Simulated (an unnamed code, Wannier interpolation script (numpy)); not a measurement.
# Strain and the Hall conductivities of RbAu, part 2 of 2

How sensitive is the Hall response of RbAu to the lattice?

unnamed code; PBE, plane waves, spinors with spin–orbit coupling; Wannier interpolation.

So far. Step 8 (Self-consistent run, the unnamed code): The run, held to time reversal, converged; its Fermi energy lies at 6.68 eV on this program's zero.

## Step 9: The Wannier set

Level of this step: PBE plane-wave DFT on spinors with spin-orbit coupling, PAW potentials; Wannier functions (unnamed code).

The Wannier step is made anew for this run.

Trial orbitals: Rb 5s, Rb 5p, Au 6s, Au 6p and Au 5d (26 spinor functions). The windows are counted from 6.77 eV, midway between the highest filled and the lowest empty state of the run before: outer to 23.0 eV above it, frozen to 3.2 eV.

input.yaml

```yaml
crystal:
  lattice:
    - [4.17837335, 0.0, 0.0]
    - [0.0, 4.17837335, 0.0]
    - [0.0, 0.0, 4.17837335]
  atoms:
    - { symbol: Rb, position: [0.5, 0.5, 0.5] }
    - { symbol: Au, position: [0.0, 0.0, 0.0] }
kpoints:
  mp_grid: { grid: [5, 5, 5] }
scf:
  occupations: { method: fermi_dirac, width: 0.05 }
  n_extra_bands: 16
  max_iter: 120
hamiltonian:
  xc: pbe
magnetization:
  noncollinear: true
  spin_orbit: true
checkpoint:
  read: ck
output:
  wannier:
    kmesh: [4, 4, 4]
    projections:
      - { species: Rb, l: s, shell: 5 }
      - { species: Rb, l: p, shell: 5 }
      - { species: Au, l: s, shell: 6 }
      - { species: Au, l: p, shell: 6 }
      - { species: Au, l: d, shell: 5 }
    seedname: w
    disentanglement: { window: [2.77, 29.77], frozen_window: [2.77, 9.95] }
```

Started as:

```console
> dft run input.yaml --threads 2 --pin off --max-ram 5120MiB --backend cpu --events-out ev --progress --plain --runs-dir out
```

Numbers of over 12 decimals in the logs are rounded to 6 here.

Log:

```text
[...]
Crystal: 2 atoms, lattice volume = 72.949 Å³
Basis set: ecut = 420 eV, 1365 PW (Γ)
Bands: 44, of which v1, the nominal top of the filled ones, is band 28 counted from 1 (27 counted from 0)
Symmetry: 48 space group operations + 48 with time reversal
[...]
k-points: 10 of 125
Projection manifold: j_resolved (fully-relativistic pseudo-atomic orbitals)
[...]
k-point 0: bands = [... 24 lower, 4.5121, 4.5121, 4.7914, 4.7914, 11.3501, 11.3501, 11.3501, 11.3501, ... 12 higher]
  k-point 1: bands = [... 24 lower, 4.5739, 4.5739, 4.7792, 4.7792, 9.7928, 9.7928, 11.3554, 11.3554, ... 12 higher]
  k-point 2: bands = [... 24 lower, 4.7645, 4.7645, 4.9543, 4.9543, 7.4944, 7.4944, 11.3423, 11.3423, ... 12 higher]
  k-point 9: bands = [... 24 lower, 4.8252, 4.8252, 5.8536, 5.8536, 8.3986, 8.3986, 8.9157, 8.9157, ... 12 higher]
[key lines of the parts left out:]
SCF converged after 3 iterations
Magnetization: |M| = 0.0000 μB,  M = (+0.0000, +0.0000, +0.0000) μB
Free energy (F): -16455.091654 eV
Fermi energy:    6.681157 eV
```

It took 35 s on 2 threads of Arm Neoverse V1, shared host; peak memory 0.69 GiB; 67 s of CPU time.

The run warns that some states missed the solver's threshold; the test on the path below shows whether that reached the model.

The run wrote the overlaps, projections and energies for the next step.

## Step 10: Berry-phase sums

The script again builds its own model from the overlaps and sums it.

berry.in

```
seed = w
model = projections
fermi_energy = 6.77236
temperature = 100
threads = 2
meshes = 24 24 24  52 52 52  76 76 76
reduce_mesh = true
outer_window = 2.77 28.51
frozen_window = 2.77 9.95
subspace_iterations = 15
spread_steps = 150
start = atomic
broadening = 0.1
bands_file = bands.tsv
path = 0 0 0  0 0.5 0  0.5 0.5 0  0 0 0  0.5 0.5 0.5  0 0.5 0
check_window = 1.68
```

Started as:

```console
> python berry.py berry.in
```

Log:

```text
Wannier interpolation of Berry-phase quantities

 bands 78, functions 26, k-points 64 (4 4 4), neighbours 6
 states in the outer window: 52 to 60; frozen: 12 to 18
 subspace: Omega_I = 46.9885 A^2 after 15 iterations; least singular value of the projections 2.27e-02; spread descent 28 steps; share on the trial orbitals 0.9621
 total spread 72.7117 A^2
   n      centre (A)                     spread (A^2)
   1    2.0892    2.0892    2.0892     4.0743
   2    2.0892    2.0892    2.0892     4.0743
   3    2.0892    2.0892    2.0892     4.6210
   4    2.0892    2.0892    2.0892     4.6210
   5    2.0892    2.0892    2.0892     4.6214
   6    2.0892    2.0892    2.0892     4.6214
[...]
sums are averaged over 96 operations of the point group (48 with time reversal)

 bands on the path within 1.68 eV of the Fermi level: miss against the run's own, r.m.s. 50.6 meV, largest 270 meV (310 levels)
 model ready after 3 s

 anomalous Hall conductivity at the Fermi level (S/cm)
   mesh            T = 0: yz          zx          xy    |  T: yz          zx          xy       seconds   points summed
   24   24   24          0.0         0.0         0.0  |         0.0         0.0         0.0       9.6     13824
   52   52   52          0.0         0.0         0.0  |         0.0         0.0         0.0       3.9      5376
   76   76   76          0.0         0.0         0.0  |         0.0         0.0         0.0       9.8     14080
 mesh 24 24 24: spin Hall z:xy x:yz y:zx     -12.7     -12.7     -12.7; orbital     -38.6     -38.6     -38.6; Nernst   0.000   0.000   0.000
 mesh 52 52 52: spin Hall z:xy x:yz y:zx     -12.7     -12.7     -12.7; orbital     -38.6     -38.6     -38.6; Nernst   0.000   0.000   0.000
 mesh 76 76 76: spin Hall z:xy x:yz y:zx     -12.7     -12.7     -12.7; orbital     -38.6     -38.6     -38.6; Nernst   0.000   0.000   0.000
 largest part removed by the averaging on the shifted mesh 24 24 24 (noise of model and mesh): ahc 0, shc 0, ohc 0

 at the Fermi level, T = 100 K: states below 12.000, density of states 0.000 /eV a cell
[...]
plasma energies xx yy zz (eV):    0.000    0.000    0.000
[...]
spin Hall conductivity ((hbar/e) S/cm); rows current, columns field
   x         0.0        0.0        0.0
             0.0        0.0      -12.7
             0.0       12.7        0.0
   y         0.0        0.0       12.7
             0.0        0.0        0.0
           -12.7        0.0        0.0
   z         0.0      -12.7        0.0
            12.7        0.0        0.0
             0.0        0.0        0.0
 orbital (atom-centred) Hall conductivity ((hbar/e) S/cm); rows current, columns field
   x         0.0        0.0        0.0
             0.0        0.0      -38.6
             0.0       38.6        0.0
   y         0.0        0.0       38.6
             0.0        0.0        0.0
           -38.6        0.0        0.0
   z         0.0      -38.6        0.0
            38.6        0.0        0.0
             0.0        0.0        0.0
[...]
done after 27 s
```

The job ended after 27 s (2 threads; peak memory 0.23 GiB; 50 s of CPU time).

The model misses the run's bands near the Fermi energy by more than 50 meV r.m.s. or 400 meV, so its sums are not taken as properties.

This step gave:

```
least singular value of the projections            : 0.02268
miss along the path near the Fermi energy, r.m.s.  : 0.05059 eV
miss along the path near the Fermi energy, largest : 0.2698 eV
```

## Step 11: What came out

| Quantity | Value |
| --- | --- |
| comparison | none obtained |

In words: Fewer than two runs gave values that stand (unstrained: the model missed its limits, volume strain -0.030: the model missed its limits and volume strain +0.060: the model missed its limits), so the series gives no comparison.

[Logs and program files are shortened in this print: banners, set-up blocks, solver, clock and traceback lines can be left out without a mark of their own.]

[Logs are printed without paths, hosts, clocks, repeated set-up lines and the standing remarks that a program may print on its own settings, such as how far it seeks lower states.]

[Hosts, paths, dates, database ids (printed as entryN), source tags and the programs' standing remarks are cut or masked in the printed files.]

[Where a cell is said to come from a database of computed structures, the database is the Materials Project.]

[Lattice constants of own cells that a recipe calls measured were typed without a cited source.]
